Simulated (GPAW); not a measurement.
# Angle-resolved view of monolayer T-TaS2, strain +3 %, part 3 of 3

How far below the vacuum do the levels of monolayer T-TaS2, strain +3 % lie, and where along the normal do they sit? The plain 1×1 cell leaves out the charge-density wave that the real sheet forms. Spin–orbit coupling is left out of the bands unless a step names it.

GPAW 26.7.0; DFT, PBEsol, PAW datasets of GPAW, plane waves, scalar-relativistic.

So far, work function, upper face (eV): step 2 (relaxing the atoms) 4.93.

## (3) Bands by layer (continued)

Peaks of A(k,E) at the labelled points: for each region the eleven nearest the zero at most, each over 6 % of that point's highest, and the highest may be left out; weight and spread sum the levels within three half widths or 0.3 eV, so near peaks share levels. Peaks of the spectral function, the first 40 of 65 rows:

```
point  weight on  E (eV)  A (1/eV)  weight near the peak  rms spread of levels (eV)
    K      total   -5.44     10.23                     6                      0.095
    K      total   -5.26     16.99                     6                      0.095
    K      total   -3.54     17.37                     6                      0.079
    K      total   -3.38     11.13                     6                      0.079
    K      total     0.9     8.159                     2                      0.001
    K      total     1.6     15.86                     4                      0.001
    K      total    4.16     15.81                     4                          0
    K        top   -5.44      3.14                 1.743                      0.097
    K        top   -5.26     4.767                 1.743                      0.097
    K        top   -3.54     5.184                 1.961                      0.083
    K        top   -3.38     4.095                 1.961                      0.083
    K        top     0.9     0.756                  0.18                      0.001
    K        top     1.6     2.802                 0.708                      0.001
    K        top    4.16     3.665                 0.927                          0
    K     middle   -5.44     1.564                 1.115                      0.086
    K     middle   -5.26     3.514                 1.115                      0.086
    K     middle   -3.54      4.79                 1.266                       0.04
    K     middle     0.9     4.984                 1.229                      0.001
    K     middle     1.6      7.85                 1.978                      0.001
    K     middle    4.16     5.606                 1.418                          0
    Γ      total   -6.04     7.931                     2                          0
    Γ      total    -4.2     15.92                     4                          0
    Γ      total   -2.46     7.986                     2                          0
    Γ      total   -1.02      16.1                     4                          0
    Γ      total    -0.1     16.16                     4                      0.001
    Γ      total    0.62     8.111                     2                      0.001
    Γ      total    4.02     16.43                     4                          0
    Γ        top   -6.04     2.066                 0.521                          0
    Γ        top    -4.2     3.066                 0.769                          0
    Γ        top   -2.46     2.371                 0.595                          0
    Γ        top   -1.02     6.043                 1.512                          0
    Γ        top    -0.1     1.628                 0.389                      0.001
    Γ        top    0.62     2.209                 0.552                      0.001
    Γ        top    4.02     5.492                 1.335                          0
    Γ     middle   -6.04      3.21                  0.81                          0
    Γ     middle    -4.2     6.181                 1.555                          0
    Γ     middle   -2.46     1.484                  0.37                          0
    Γ     middle   -1.02     0.994                  0.23                          0
    Γ     middle    -0.1     8.709                 2.181                      0.001
    Γ     middle    0.62     1.487                  0.35                      0.001
```

From the Fermi level. The planar mean, electrostatic potential by z:

```
z (Å)  planar mean, electrostatic potential (eV)
  0.0                                       5.11
  0.5                                       5.11
  1.0                                       5.11
  1.5                                       5.11
  2.0                                       5.11
  2.5                                       5.11
  3.0                                       5.11
  3.5                                       5.11
  4.0                                       5.11
  4.5                                       5.11
  5.0                                       5.10
  5.5                                       5.04
  6.0                                       4.74
  6.5                                       3.24
  7.0                                      -3.48
  7.5                                      -15.9
  8.0                                      -7.87
  8.5                                      -12.1
  9.0                                      -19.8
  9.5                                      -10.6
 10.0                                      -8.75
 10.5                                      -15.3
 11.0                                      -1.94
 11.5                                       3.61
 12.0                                       4.81
 12.5                                       5.05
 13.0                                       5.10
 13.5                                       5.11
 14.0                                       5.11
 14.5                                       5.11
 15.0                                       5.11
 15.5                                       5.11
 16.0                                       5.11
 16.5                                       5.11
 17.0                                       5.11
 17.5                                       5.11
```

The DOS has structure finer than the step of the table below, so its rows give means over 0.5 eV, whole bins alone (the curve runs from -15.8 to 4.85 eV). Peaks (eV: height): -13.05: 6.49, -5.05: 4.61, -4.05: 6.71, -3.55: 3.22, -2.75: 4.70, 2.25: 3.64, 3.65: 3.06.

Table of DOS by E, zero at the Fermi level; means over each step:

```
E (eV)  DOS (states/eV/cell)
 -15.5                     0
 -15.0               0.00710
 -14.5                 0.445
 -14.0                 0.626
 -13.5                  1.47
 -13.0                  4.69
 -12.5                 0.764
 -12.0                     0
 -11.5                     0
 -11.0                     0
 -10.5                     0
 -10.0                     0
  -9.5                     0
  -9.0                     0
  -8.5                     0
  -8.0                     0
  -7.5                     0
  -7.0                0.0241
  -6.5                 0.704
  -6.0                  1.46
  -5.5                  1.94
  -5.0                  3.54
  -4.5                  1.82
  -4.0                  5.27
  -3.5                  2.20
  -3.0                  1.91
  -2.5                  2.72
  -2.0                  2.05
  -1.5                 0.284
  -1.0                 0.363
  -0.5                  1.14
   0.0                  1.66
   0.5                  1.27
   1.0                  1.65
   1.5                  2.13
   2.0                  2.88
   2.5                 0.959
   3.0                 0.363
   3.5                  2.62
   4.0                  2.35
   4.5                  1.05
```

Electrostatic potential energy averaged over the atom's compensation charge by atom:

```
atom  electrostatic potential energy averaged over the atom's compensation charge (eV)
  S1                                                                              -189
 Ta2                                                                               -94
  S3                                                                              -189
```

States with weight above 0.08 nearest the zero at K of the zone, within the window kept, -6.7 to 4.2 eV (levels that the program groups as degenerate share a row):

```
E (eV)  weight, total  weight, top  weight, middle  spin
 -3.54           2.00         0.58            0.59  down
 -3.54           2.00         0.58            0.59    up
 -3.37           1.00         0.40            0.04  down
 -3.37           1.00         0.40            0.04    up
  0.90           1.00         0.09            0.61  down
  0.90           1.00         0.09            0.61    up
  1.61           2.00         0.35            0.99  down
  1.61           2.00         0.35            0.99    up
  4.17           2.00         0.46            0.71  down
  4.17           2.00         0.46            0.71    up
```

States with weight above 0.08 nearest the zero at Γ of the zone, within the window kept, -6.7 to 4.2 eV (levels that the program groups as degenerate share a row):

```
E (eV)  weight, total  weight, top  weight, middle  spin
 -2.45           1.00         0.30            0.18  down
 -2.45           1.00         0.30            0.18    up
 -1.02           2.00         0.76            0.12  down
 -1.02           2.00         0.76            0.12    up
 -0.10           2.00         0.20            1.09  down
 -0.10           2.00         0.20            1.09    up
  0.63           1.00         0.28            0.17  down
  0.63           1.00         0.28            0.17    up
  4.01           2.00         0.67            0.54  down
  4.01           2.00         0.67            0.54    up
```

States with weight above 0.08 nearest the zero at M of the zone, within the window kept, -6.7 to 4.2 eV (levels that the program groups as degenerate share a row):

```
E (eV)  weight, total  weight, top  weight, middle  spin
 -2.79           1.00         0.31            0.22  down
 -2.79           1.00         0.31            0.22    up
 -2.23           1.00         0.35            0.10  down
 -2.23           1.00         0.35            0.10    up
 -0.92           1.00         0.24            0.29  down
 -0.92           1.00         0.24            0.29    up
  1.99           1.00         0.02            0.83  down
  1.99           1.00         0.02            0.83    up
  2.40           1.00         0.04            0.75  down
  2.40           1.00         0.04            0.75    up
```

The largest force component on a free atom is 0.148 eV/Å, so the geometry isn't quite at rest for these settings. The work function differs by 0.18 eV from that of the relaxation's coarser mesh, a measure of the mesh error. The starting moments died away, so the state found is non-magnetic.

## (4) Outcome

```yaml
work_function: 5.11 eV
```

**Reading.** The Fermi level of monolayer T-TaS2, strain +3 % lies 5.11 eV below the vacuum. This material forms a charge-density wave below an ordering temperature, which the 1×1 cell can't hold. The k-mesh is coarse for a metal, so the DOS at the Fermi level and fine peaks carry mesh artefacts. The strain counts from the parent's lattice, not from this functional's own. Small or evenly spaced maxima in the DOS and spectra can be ripples of the k-mesh. Spin–orbit coupling is left out, which matters for the heavy atoms here.

Wall times of the underlying runs (GPAW, PBEsol, TaS2, 3 atoms, cutoff 420 eV), all on 4 MPI ranks of Arm Neoverse V2, shared host:

| run | k-mesh | wall time |
| --- | --- | --- |
| relaxation | 6×6×1 | 71 s |
| SCF and bands | 12×12×1 | 2.7 min |

[Logs are printed without paths, hosts, clocks, repeated set-up lines and the standing remarks that a program may print on its own settings, such as how far it seeks lower states.]

[Hosts, paths, dates, database ids (printed as entryN), source tags and the programs' standing remarks are cut or masked in the printed files.]

[Maps of the electrostatic potential energy from the unnamed code leave out the sawtooth potential of an applied field or a dipole correction, so their vacuum need not be flat; work functions include it.]
